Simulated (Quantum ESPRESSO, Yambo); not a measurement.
# CuI (Marshite): Bethe-Salpeter spectra with Yambo, part 2 of 3

Wanted: excitons and ε₂ of CuI (Marshite).

Quantum ESPRESSO 7.5 and Yambo 5.3.0; PBE and many-body steps on it, plane waves. Known limits of the many-body steps: not at the basis limit; d shell near the gap, gap tends to lie low; coarse k mesh; bindings not settled in the k mesh.

So far. Step 4 (Screening and self-energy, 4×4×4 mesh, 200 bands …): The gap on the mesh goes from 0.94 eV to 1.65 eV, a correction of +0.71 eV. Step 5 (Excitons): The lowest state lies at 1.407 eV, 0.244 eV under the direct gap.

The database entry behind the starting cell differs from later determinations by our own check (about 0.15 % long (mineral sample)), so it need not match the best structure at ambient conditions.

In doubt: a PseudoDojo file used here is known to give poor structures and forces, which bears on pressures, cells, forces and phonons.

**6. Beyond Tamm-Dancoff**

Level of this step: Bethe-Salpeter equation on PBE with a scissors shift with spin-orbit coupling, plane waves, norm-conserving pseudopotentials (Yambo).

Contents of bse4.in:

```
optics
bss
bse
em1s
dipoles
rim_cut
RandQpts= 1000000
RandGvec= 1 RL
Chimod= "HARTREE"
BSKmod= "SEX"
BSEmod= "coupling"
BSSmod= "d"
BSENGexx= 30 Ry
BSENGBlk= 6 Ry
% BSEQptR
 1 | 1 |
%
% BSEBands
 33 | 40 |
%
% BEnRange
 0 | 5 | eV
%
% BDmRange
 0.1 | 0.1 | eV
%
BEnSteps= 101
% BLongDir
 1 | 0 | 0 |
%
% BndsRnXs
 1 | 112 |
%
NGsBlkXs= 6 Ry
% LongDrXs
 1 | 1 | 1 |
%
% KfnQP_E
 0.708 | 1.0 | 1.0 |
%
WRbsWF
```

Command:

```
$ OMP_NUM_THREADS=2 mpirun -n 2 yambo -F bse4.in -J bse4,bse3_W -C bse4 > bse4.log
```

The program printed:

```text
 Yambo, version 5.3.0

 [02] CORE Variables Setup
 =========================

  [... cell, symmetries and grids as in the set-up ...]

  [02.05] Energies & Occupations
  ==============================

  [X] === General ===
  [X] Electronic Temperature                        :  0.000000  0.000000 [eV K]
  [X] Bosonic    Temperature                        :  0.000000  0.000000 [eV K]
  [X] Finite Temperature mode                       : no
  [X] El. density                                   :  0.64610E+24 [cm-3]
  [X] Fermi Level                                   :  8.702963 [eV]

  [X] === Gaps and Widths ===
  [X] Conduction Band Min                           :  0.942457 [eV]
  [X] Valence Band Max                              :  0.000000 [eV]
  [X] Filled Bands                                  :   36
  [X] Empty Bands                                   :   37  200
  [X] Direct Gap                                    :  0.942457 [eV]
  [X] Direct Gap localized at k                     :  1
  [X] Indirect Gap                                  :  0.942457 [eV]
  [X] Indirect Gap between kpts                     :  1  1
  [X] Last valence band width                       :  1.545123 [eV]
  [X] 1st conduction band width                     :  3.109836 [eV]

 [03] Transferred momenta grid and indexing
 ==========================================

 IBZ Q-points                                      :   8
 BZ  Q-points                                      :   64

 K/Q-points units:
 rlu = crystal or reduced units; cc = cartesian coordinates; iku = interal k-units

 Q [1]          [rlu]:  0.000000  0.000000  0.000000
 Q [2]          [rlu]:  0.42768E-17  0.42768E-17  0.25000
 Q [3]          [rlu]: -0.85536E-17 -0.85536E-17 -0.50000
[...]
[K+QP] Valence Band Max                           :  0.000000 [eV]
  [K+QP] Filled Bands                               :   36
  [K+QP] Empty Bands                                :   37  200
  [K+QP] Direct Gap                                 :  1.650457 [eV]
  [K+QP] Direct Gap localized at k                  :  1
  [K+QP] Indirect Gap                               :  1.650457 [eV]
  [K+QP] Indirect Gap between kpts                  :  1  1
  [K+QP] Last valence band width                    :  1.545123 [eV]
  [K+QP] 1st conduction band width                  :  3.109836 [eV]

  [coarse-grid] Minimum Bare Gap        [ev]:  0.942457
  [coarse-grid] Minimum Gap Correction  [ev]:  0.708000

  Eqp @ K [1]
  -111.6281 -111.6281  -70.8057  -70.8057  -68.2216  -68.2216  -68.2216  -68.2216
  -46.91414 -46.91414 -46.91414 -46.91414 -45.20346 -45.20346 -45.20081 -45.20081
  -45.20081 -45.20081 -14.19721 -14.19721  -4.25633  -4.25633  -3.66515  -3.66515
[...]
Eqp @ K [2]
[...]
Eqp @ K [3]
[...]
Eqp @ K [4]
[...]
Eqp @ K [5]
[...]
[... 2 further k-points ...]
  Eqp @ K [8]
[...]
17.18178  17.19683  17.36173  17.36727  18.04627  18.05964  19.21479  19.24346
   19.37332  19.42789  21.77145  21.78292  22.97881  22.97897  23.28134  23.29873

 [06] Dipoles
 ============

  [06.01] Setup: observables and procedures
  =========================================

  [WARNING] [r,Vnl^pseudo] included in position and velocity dipoles.

  [WARNING] In case H contains other non local terms, these are neglected

 [07] Static Dielectric Matrix
 =============================

    [08.01.05.02] Main kernel loop
    ==============================

    [08.01.05.03] Wave-Function Phases
    ==================================

    [BSE] WF phases found       :  37.30469 [o/o]

   [08.01.06] BSE solver(s) @q1
   ============================

   [08.01.07] Diago Solver @q1
   ===========================

   [WARNING] Parallel non-herm diag not yet implemented. Switching to LK

 [11] Game Over & Game summary
```

Numbers from this step:

```yaml
transitions_in_the_window: 1024
direct_gap_of_the_transition_levels: 1.650 eV
lowest_state: 1.413 eV
first_strong_exciton_over_a_fiftieth_of_the_strongest_listed: 1.421 eV
binding_of_the_lowest_state_below_the_direct_gap: 0.2375 eV
coulomb_term_of_one_mesh_cell: 0.2521 eV
```

The binding is 0.94 times the screened Coulomb term of one mesh cell (0.25 eV), so it is not shown settled.

The lowest state lies at 1.413 eV, 0.237 eV under the direct gap.

Field along x; broadening 0.1 eV; transition window only. Limits: finite bands, cutoff and mesh; d shell near the gap, gap tends to lie low; exciton not shown settled in the k mesh. The ε₂ by photon energy; read off at these points:

| photon energy (eV) | BSE | no electron-hole interaction |
| --- | --- | --- |
| 0.00 | 0 | 0 |
| 0.15 | 0.0501 | 0.0279 |
| 0.25 | 0.0865 | 0.0477 |
| 0.40 | 0.151 | 0.0812 |
| 0.55 | 0.239 | 0.123 |
| 0.70 | 0.372 | 0.179 |
| 0.80 | 0.510 | 0.231 |
| 0.95 | 0.881 | 0.347 |
| 1.10 | 1.80 | 0.557 |
| 1.20 | 3.42 | 0.815 |
| 1.35 | 13.2 | 1.70 |
| 1.40 | 19.1 | 2.34 |
| 1.50 | 12.3 | 5.15 |
| 1.60 | 4.86 | 13.3 |
| 1.75 | 1.86 | 8.44 |
| 1.90 | 1.08 | 2.42 |
| 2.05 | 0.836 | 1.13 |
| 2.15 | 0.809 | 0.824 |
| 2.30 | 0.930 | 0.629 |
| 2.45 | 1.34 | 0.591 |
| 2.55 | 1.99 | 0.630 |
| 2.70 | 5.01 | 0.809 |
| 2.85 | 16.0 | 1.29 |
| 2.95 | 16.4 | 2.08 |
| 3.00 | 16.6 | 2.85 |
| 3.10 | 9.11 | 6.36 |
| 3.25 | 4.47 | 11.0 |
| 3.40 | 2.40 | 11.5 |
| 3.50 | 1.53 | 9.35 |
| 3.65 | 1.08 | 4.11 |
| 3.80 | 1.07 | 1.68 |
| 3.90 | 1.26 | 1.21 |
| 4.05 | 2.15 | 0.973 |
| 4.20 | 5.98 | 1.02 |
| 4.30 | 12.8 | 1.22 |
| 4.35 | 13.9 | 1.38 |
| 4.45 | 10.6 | 1.97 |
| 4.60 | 8.00 | 4.74 |
| 4.75 | 4.78 | 12.4 |
| 4.85 | 4.50 | 16.5 |
| 5.00 | 2.85 | 17.2 |

**7. Finite momentum (q 2)**

bse5.in, as its differences from bse4.in of step 6:

```diff
@@ -10,3 +10,3 @@
 BSKmod= "SEX"
-BSEmod= "coupling"
+BSEmod= "resonant"
 BSSmod= "d"
@@ -15,6 +15,6 @@
 % BSEQptR
- 1 | 1 |
+ 2 | 2 |
 %
 % BSEBands
- 33 | 40 |
+ 31 | 40 |
 %
```

Command:

```
$ OMP_NUM_THREADS=2 mpirun -n 2 yambo -F bse5.in -J bse5,bse3_W -C bse5 > bse5.log
```

The program printed:

```text
 Yambo, version 5.3.0

 [02] CORE Variables Setup
 =========================

  [... cell, symmetries and grids as in the set-up ...]

  [02.05] Energies & Occupations
  ==============================

  [X] === General ===
  [X] Electronic Temperature                        :  0.000000  0.000000 [eV K]
  [X] Bosonic    Temperature                        :  0.000000  0.000000 [eV K]
  [X] Finite Temperature mode                       : no
  [X] El. density                                   :  0.64610E+24 [cm-3]
  [X] Fermi Level                                   :  8.702963 [eV]

  [X] === Gaps and Widths ===
  [X] Conduction Band Min                           :  0.942457 [eV]
  [X] Valence Band Max                              :  0.000000 [eV]
  [X] Filled Bands                                  :   36
  [X] Empty Bands                                   :   37  200
  [X] Direct Gap                                    :  0.942457 [eV]
  [X] Direct Gap localized at k                     :  1
  [X] Indirect Gap                                  :  0.942457 [eV]
  [X] Indirect Gap between kpts                     :  1  1
  [X] Last valence band width                       :  1.545123 [eV]
  [X] 1st conduction band width                     :  3.109836 [eV]

 [03] Transferred momenta grid and indexing
 ==========================================

 IBZ Q-points                                      :   8
 BZ  Q-points                                      :   64

 K/Q-points units:
 rlu = crystal or reduced units; cc = cartesian coordinates; iku = interal k-units

 Q [1]          [rlu]:  0.000000  0.000000  0.000000
 Q [2]          [rlu]:  0.42768E-17  0.42768E-17  0.25000
 Q [3]          [rlu]: -0.85536E-17 -0.85536E-17 -0.50000
[...]
[K+QP] El. density                                :  0.64610E+24 [cm-3]
  [K+QP] Fermi Level                                :  0.000000 [eV]

  [K+QP] === Gaps and Widths ===
  [K+QP] Conduction Band Min                        :  1.650457 [eV]
  [K+QP] Valence Band Max                           :  0.000000 [eV]
  [K+QP] Filled Bands                               :   36
  [K+QP] Empty Bands                                :   37  200
  [K+QP] Direct Gap                                 :  1.650457 [eV]
  [K+QP] Direct Gap localized at k                  :  1
  [K+QP] Indirect Gap                               :  1.650457 [eV]
  [K+QP] Indirect Gap between kpts                  :  1  1
  [K+QP] Last valence band width                    :  1.545123 [eV]
  [K+QP] 1st conduction band width                  :  3.109836 [eV]

  [coarse-grid] Minimum Bare Gap        [ev]:  0.942457
  [coarse-grid] Minimum Gap Correction  [ev]:  0.708000

  Eqp @ K [1]
  -111.6281 -111.6281  -70.8057  -70.8057  -68.2216  -68.2216  -68.2216  -68.2216
  -46.91414 -46.91414 -46.91414 -46.91414 -45.20346 -45.20346 -45.20081 -45.20081
  -45.20081 -45.20081 -14.19721 -14.19721  -4.25633  -4.25633  -3.66515  -3.66515
[...]
Eqp @ K [2]
[...]
Eqp @ K [3]
[...]
Eqp @ K [4]
[...]
Eqp @ K [5]
[...]
[... 2 further k-points ...]
  Eqp @ K [8]
[...]
17.18178  17.19683  17.36173  17.36727  18.04627  18.05964  19.21479  19.24346
   19.37332  19.42789  21.77145  21.78292  22.97881  22.97897  23.28134  23.29873

 [06] Dipoles
 ============

  [06.01] Setup: observables and procedures
  =========================================

  [WARNING] [r,Vnl^pseudo] included in position and velocity dipoles.

  [WARNING] In case H contains other non local terms, these are neglected

 [07] Static Dielectric Matrix
 =============================

    [08.01.05.02] Main kernel loop
    ==============================

   [08.01.06] BSE solver(s) @q2
   ============================

   [08.01.07] Diago Solver @q2
   ===========================

 [11] Game Over & Game summary
```

Numbers from this step:

```yaml
transitions_in_the_window: 1536
lowest_state: 1.789 eV
first_strong_exciton_over_a_fiftieth_of_the_strongest_listed: 2.015 eV
```

The lowest state lies at 1.789 eV.

The ε₂ has structure finer than the step of the table below, so its rows give means over 0.2 eV, whole bins alone (the curve runs from 0 to 5 eV). Peaks (eV: height): BSE 3.55: 2.22; no electron-hole interaction 4.55: 2.41.

Longitudinal response along q; broadening 0.1 eV; transition window only; momentum transfer q number 2. Limits: finite bands, cutoff and mesh; d shell near the gap, gap tends to lie low; exciton not shown settled in the k mesh. Table of ε₂ by photon energy; means over each step:

| photon energy (eV) | BSE | no electron-hole interaction |
| --- | --- | --- |
| 0.2 | 0.0120 | 0.00930 |
| 0.4 | 0.0133 | 0.0102 |
| 0.6 | 0.0149 | 0.0111 |
| 0.8 | 0.0168 | 0.0123 |
| 1.0 | 0.0191 | 0.0136 |
| 1.2 | 0.0221 | 0.0153 |
| 1.4 | 0.0262 | 0.0173 |
| 1.6 | 0.0321 | 0.0199 |
| 1.8 | 0.0440 | 0.0234 |
| 2.0 | 0.0737 | 0.0297 |
| 2.2 | 0.0796 | 0.0485 |
| 2.4 | 0.152 | 0.0523 |
| 2.6 | 0.321 | 0.0696 |
| 2.8 | 0.479 | 0.134 |
| 3.0 | 0.300 | 0.188 |
| 3.2 | 0.410 | 0.159 |
| 3.4 | 1.33 | 0.163 |
| 3.6 | 2.16 | 0.347 |
| 3.8 | 1.99 | 0.723 |
| 4.0 | 1.76 | 1.52 |
| 4.2 | 1.81 | 1.71 |
| 4.4 | 1.63 | 1.92 |
| 4.6 | 1.44 | 2.09 |
| 4.8 | 2.46 | 1.38 |

**8. Finite momentum (q 3)**

bse6.in, as its differences from bse5.in of step 7:

```diff
@@ -15,3 +15,3 @@
 % BSEQptR
- 2 | 2 |
+ 3 | 3 |
 %
```

Command:

```
$ OMP_NUM_THREADS=2 mpirun -n 2 yambo -F bse6.in -J bse6,bse3_W -C bse6 > bse6.log
```

The program printed:

```text
 Yambo, version 5.3.0

 [02] CORE Variables Setup
 =========================

  [... cell, symmetries and grids as in the set-up ...]

  [02.05] Energies & Occupations
  ==============================

  [X] === General ===
  [X] Electronic Temperature                        :  0.000000  0.000000 [eV K]
  [X] Bosonic    Temperature                        :  0.000000  0.000000 [eV K]
  [X] Finite Temperature mode                       : no
  [X] El. density                                   :  0.64610E+24 [cm-3]
[...]
19.37332  19.42789  21.77145  21.78292  22.97881  22.97897  23.28134  23.29873

 [06] Dipoles
 ============

  [06.01] Setup: observables and procedures
  =========================================

  [WARNING] [r,Vnl^pseudo] included in position and velocity dipoles.

  [WARNING] In case H contains other non local terms, these are neglected

 [07] Static Dielectric Matrix
 =============================

    [08.01.05.02] Main kernel loop
    ==============================

   [08.01.06] BSE solver(s) @q3
   ============================

   [08.01.07] Diago Solver @q3
   ===========================

 [11] Game Over & Game summary
```

This step gave:

```yaml
transitions_in_the_window: 1536
lowest_state: 2.188 eV
first_strong_exciton_over_a_fiftieth_of_the_strongest_listed: 2.455 eV
```

The lowest state lies at 2.188 eV.

**9. RPA with local fields (no direct term)**

Contents of bse7.in:

```
optics
bss
bse
em1s
dipoles
rim_cut
RandQpts= 1000000
RandGvec= 1 RL
Chimod= "HARTREE"
BSKmod= "HARTREE"
BSEmod= "resonant"
BSSmod= "h"
BSENGexx= 30 Ry
BSENGBlk= 6 Ry
% BSEQptR
 1 | 1 |
%
% BSEBands
 31 | 44 |
%
% BEnRange
 0 | 7 | eV
%
% BDmRange
 0.1 | 0.1 | eV
%
BEnSteps= 141
% BLongDir
 1 | 0 | 0 |
%
% BndsRnXs
 1 | 112 |
%
NGsBlkXs= 6 Ry
% LongDrXs
 1 | 1 | 1 |
%
% KfnQP_E
 0.708 | 1.0 | 1.0 |
%
BSHayTrs= -0.02
```

Command:

```
$ OMP_NUM_THREADS=2 mpirun -n 2 yambo -F bse7.in -J bse7,bse3_W -C bse7 > bse7.log
```

The program printed:

```text
 Yambo, version 5.3.0

 [02] CORE Variables Setup
 =========================

  [... cell, symmetries and grids as in the set-up ...]

  [02.05] Energies & Occupations
  ==============================

  [X] === General ===
  [X] Electronic Temperature                        :  0.000000  0.000000 [eV K]
  [X] Bosonic    Temperature                        :  0.000000  0.000000 [eV K]
  [X] Finite Temperature mode                       : no
  [X] El. density                                   :  0.64610E+24 [cm-3]
[...]
[08.02] BSE solver(s) @q1
  =========================

  [08.03] Haydock Solver in the optics basis @q1 using the hermitian scheme
  =========================================================================

  Accuracy (requested)      : -0.020000 [o/o]

  [WARNING] [EPS_extend] Possible inaccuracy in the EPS prolungation

  [WARNING] [EPS_extend] Possible inaccuracy in the EPS prolungation

  [WARNING] [EPS_extend] Possible inaccuracy in the EPS prolungation

[...]
[WARNING] [EPS_extend] Possible inaccuracy in the EPS prolungation

  [WARNING] [EPS_extend] Possible inaccuracy in the EPS prolungation
  Iterations                :   87

 [11] Game Over & Game summary
```

This step gave:

```
transitions in the window           : 3072
direct gap of the transition levels : 1.650 eV
```

The ε₂ has structure finer than the step of the table below, so its rows give means over 0.25 eV, whole bins alone (the curve runs from 0 to 7 eV). Peaks (eV: height): BSE 1.650: 16.6, 3.450: 12.3, 5.000: 19.8, 6.750: 8.77; no electron-hole interaction 1.650: 16.8, 3.400: 11.6, 4.950: 19.1, 6.600: 9.34.

Field along x; broadening 0.1 eV; transition window only. Limits: finite bands, cutoff and mesh; d shell near the gap, gap tends to lie low. Table of ε₂ by photon energy; means over each step:

| photon energy (eV) | BSE | no electron-hole interaction |
| --- | --- | --- |
| 0.25 | 0.135 | 0.137 |
| 0.50 | 0.184 | 0.188 |
| 0.75 | 0.275 | 0.280 |
| 1.00 | 0.480 | 0.491 |
| 1.25 | 1.16 | 1.20 |
| 1.50 | 6.44 | 6.75 |
| 1.75 | 9.61 | 9.48 |
| 2.00 | 2.96 | 2.91 |
| 2.25 | 1.41 | 1.39 |
| 2.50 | 0.758 | 0.775 |
| 2.75 | 0.994 | 1.06 |
| 3.00 | 3.15 | 3.61 |
| 3.25 | 9.55 | 10.3 |
| 3.50 | 9.98 | 8.97 |
| 3.75 | 3.11 | 2.60 |
| 4.00 | 1.29 | 1.34 |
| 4.25 | 1.45 | 1.70 |
| 4.50 | 2.52 | 3.11 |
| 4.75 | 9.87 | 12.2 |
| 5.00 | 16.3 | 15.5 |
| 5.25 | 6.25 | 5.74 |
| 5.50 | 3.04 | 3.13 |
| 5.75 | 1.63 | 1.82 |
| 6.00 | 1.35 | 1.70 |
| 6.25 | 2.76 | 4.44 |
| 6.50 | 5.26 | 7.92 |
| 6.75 | 7.95 | 6.61 |

**10. Bands beyond the database**

Contents of bse8.in:

```
optics
bss
bse
em1s
dipoles
rim_cut
RandQpts= 1000000
RandGvec= 1 RL
Chimod= "HARTREE"
BSKmod= "SEX"
BSEmod= "resonant"
BSSmod= "d"
BSENGexx= 30 Ry
BSENGBlk= 6 Ry
% BSEQptR
 1 | 1 |
%
% BSEBands
 36 | 220 |
%
% BEnRange
 0 | 5 | eV
%
% BDmRange
 0.1 | 0.1 | eV
%
BEnSteps= 101
% BLongDir
 1 | 0 | 0 |
%
% BndsRnXs
 1 | 112 |
%
NGsBlkXs= 6 Ry
% LongDrXs
 1 | 1 | 1 |
%
% KfnQP_E
 0.708 | 1.0 | 1.0 |
%
WRbsWF
```

Command:

```
$ OMP_NUM_THREADS=2 mpirun -n 2 yambo -F bse8.in -J bse8,bse3_W -C bse8 > bse8.log
```

The program printed:

```text
 Yambo, version 5.3.0

 [02] CORE Variables Setup
 =========================

  [... cell, symmetries and grids as in the set-up ...]

  [02.05] Energies & Occupations
  ==============================

  [X] === General ===
  [X] Electronic Temperature                        :  0.000000  0.000000 [eV K]
  [X] Bosonic    Temperature                        :  0.000000  0.000000 [eV K]
  [X] Finite Temperature mode                       : no
  [X] El. density                                   :  0.64610E+24 [cm-3]
  [X] Fermi Level                                   :  8.702963 [eV]

  [X] === Gaps and Widths ===
  [X] Conduction Band Min                           :  0.942457 [eV]
  [X] Valence Band Max                              :  0.000000 [eV]
  [X] Filled Bands                                  :   36
  [X] Empty Bands                                   :   37  200
  [X] Direct Gap                                    :  0.942457 [eV]
  [X] Direct Gap localized at k                     :  1
  [X] Indirect Gap                                  :  0.942457 [eV]
  [X] Indirect Gap between kpts                     :  1  1
  [X] Last valence band width                       :  1.545123 [eV]
  [X] 1st conduction band width                     :  3.109836 [eV]

 [03] Transferred momenta grid and indexing
 ==========================================

 IBZ Q-points                                      :   8
 BZ  Q-points                                      :   64

 K/Q-points units:
 rlu = crystal or reduced units; cc = cartesian coordinates; iku = interal k-units

 Q [1]          [rlu]:  0.000000  0.000000  0.000000
 Q [2]          [rlu]:  0.42768E-17  0.42768E-17  0.25000
 Q [3]          [rlu]: -0.85536E-17 -0.85536E-17 -0.50000
[...]
[K+QP] Direct Gap                                 :  1.650457 [eV]
  [K+QP] Direct Gap localized at k                  :  1
  [K+QP] Indirect Gap                               :  1.650457 [eV]
  [K+QP] Indirect Gap between kpts                  :  1  1
  [K+QP] Last valence band width                    :  1.545123 [eV]
  [K+QP] 1st conduction band width                  :  3.109836 [eV]

  [coarse-grid] Minimum Bare Gap        [ev]:  0.942457
  [coarse-grid] Minimum Gap Correction  [ev]:  0.708000

  Eqp @ K [1]
  -111.6281 -111.6281  -70.8057  -70.8057  -68.2216  -68.2216  -68.2216  -68.2216
  -46.91414 -46.91414 -46.91414 -46.91414 -45.20346 -45.20346 -45.20081 -45.20081
  -45.20081 -45.20081 -14.19721 -14.19721  -4.25633  -4.25633  -3.66515  -3.66515
[...]
Eqp @ K [2]
[...]
Eqp @ K [3]
[...]
Eqp @ K [4]
[...]
Eqp @ K [5]
[...]
[... 2 further k-points ...]
  Eqp @ K [8]
[...]
17.18178  17.19683  17.36173  17.36727  18.04627  18.05964  19.21479  19.24346
   19.37332  19.42789  21.77145  21.78292  22.97881  22.97897  23.28134  23.29873

 [06] Dipoles
 ============

  [06.01] Setup: observables and procedures
  =========================================

  [WARNING] [r,Vnl^pseudo] included in position and velocity dipoles.

  [WARNING] In case H contains other non local terms, these are neglected

 [07] Static Dielectric Matrix
 =============================

 [RD./bse3_W//ndb.em1s]----------------------------------------------------------
  Brillouin Zone Q/K grids (IBZ/BZ)                :    8   64    8   64
  RL vectors                                       :   5961 [WF]
  Coulomb cutoff potential                         : none
  Electronic Temperature                           :  0.000000 [K]
  Bosonic    Temperature                           :  0.000000 [K]
  Static diel. fun.  energies                      : Perdew, Burke & Ernzerhof(X)+Perdew, Burke & Ernzerhof(C)

[ERROR] STOP signal received while in[08.01.03] Loading Dipoles @q1
[ERROR] [DIP] Header not correct or missing while reading dipoles
```

The run stopped with an error.

The program's words: [ERROR] STOP signal received while in[08.01.03] Loading Dipoles @q1 [ERROR] [DIP] Header not correct or missing while reading dipoles

The fault put into this input: bands beyond the database.

(Continued in part 3 of 3.)

[Paths, hosts, dates, memory and timing lines, banners, echoed tables and standing remarks are left out of the program output.]

[Logs are printed without paths, hosts, clocks, repeated set-up lines and the standing remarks that a program may print on its own settings, such as how far it seeks lower states.]

[Runs of the session that timed out or met a known fault of the program may be left out.]

[Hosts, paths, dates, database ids (printed as entryN), source tags and the programs' standing remarks are cut or masked in the printed files.]
